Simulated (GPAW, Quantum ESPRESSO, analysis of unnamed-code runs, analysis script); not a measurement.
Records of electronic-structure calculations.

**Al2O3 (R-3c):Cd_Al, transition levels from a 80-atom cell (Quantum ESPRESSO)**

The cell holds 80 atoms: 31 Al, 1 Cd and 48 O. Cell: a = 10.292 Å, b = 10.292 Å, c = 10.292 Å, α = 55.4°, β = 55.4°, γ = 55.4°. It derives from Al2O3 (space group R-3c). Nearest the centre at fractional (0.426, 0.426, 0.426): Cd2 at 0.18 Å, O25 at 2.12 Å, O18 at 2.12 Å, O47 at 2.12 Å, O20 at 2.12 Å, O26 at 2.12 Å, O49 at 2.12 Å, Al1 at 2.63 Å.

```yaml
method: Quantum ESPRESSO plane-wave DFT, PBEsol, GBRV 1.5 PBEsol potentials; relaxation of all atoms of a defect supercell (and 2 further levels or steps)
program: Quantum ESPRESSO 7.5 and analysis script
settings_of_one_run: k points one point (1/4, 1/4, 1/4), cutoff 544.228 eV, 201 bands, valence O: 6.0, Cd: 12.0, Al: 3.0 e, potential kinds O: us, Cd: us, Al: us, pp set GBRV 1.5 PBEsol, ecut scale 0.9, cell from relaxed with Quantum ESPRESSO at this level in an earlier run
cost: 2 runs, 38 min in all on 4 MPI ranks of Arm Neoverse V2, shared host (the runs of this entry)
notes: The program’s warnings: negative rho and the system is metallic, specify occupations. Keep in mind: one k-point off the zone centre stands for the whole zone; PBEsol makes the gap too small and tends to spread out bound carriers; spin–orbit coupling, which can matter with heavy atoms, is left out.
gap_of_the_host: 5.99 eV
level_0_minus_1: 1.04 eV above the valence top
formation_energy_at_charge_0_fermi_level_at_the_valence_top_the_exchanged_atoms_from_their_elements: 8.10 eV
formation_energy_at_charge_minus_1_fermi_level_at_the_valence_top_the_exchanged_atoms_from_their_elements: 9.14 eV
```

With Quantum ESPRESSO, Cd_Al has (0/−1) at 1.04 eV above the valence top, in a gap of 5.99 eV (charges −1 to 0 were run). The largest correction, 0.086 eV at charge −1, is 0.227 eV from the point charge and -0.142 eV from the shift.

[Logs are printed without paths, hosts, clocks, repeated set-up lines and the standing remarks that a program may print on its own settings, such as how far it seeks lower states.]

[Hosts, paths, dates, database ids (printed as entryN), source tags and the programs' standing remarks are cut or masked in the printed files.]
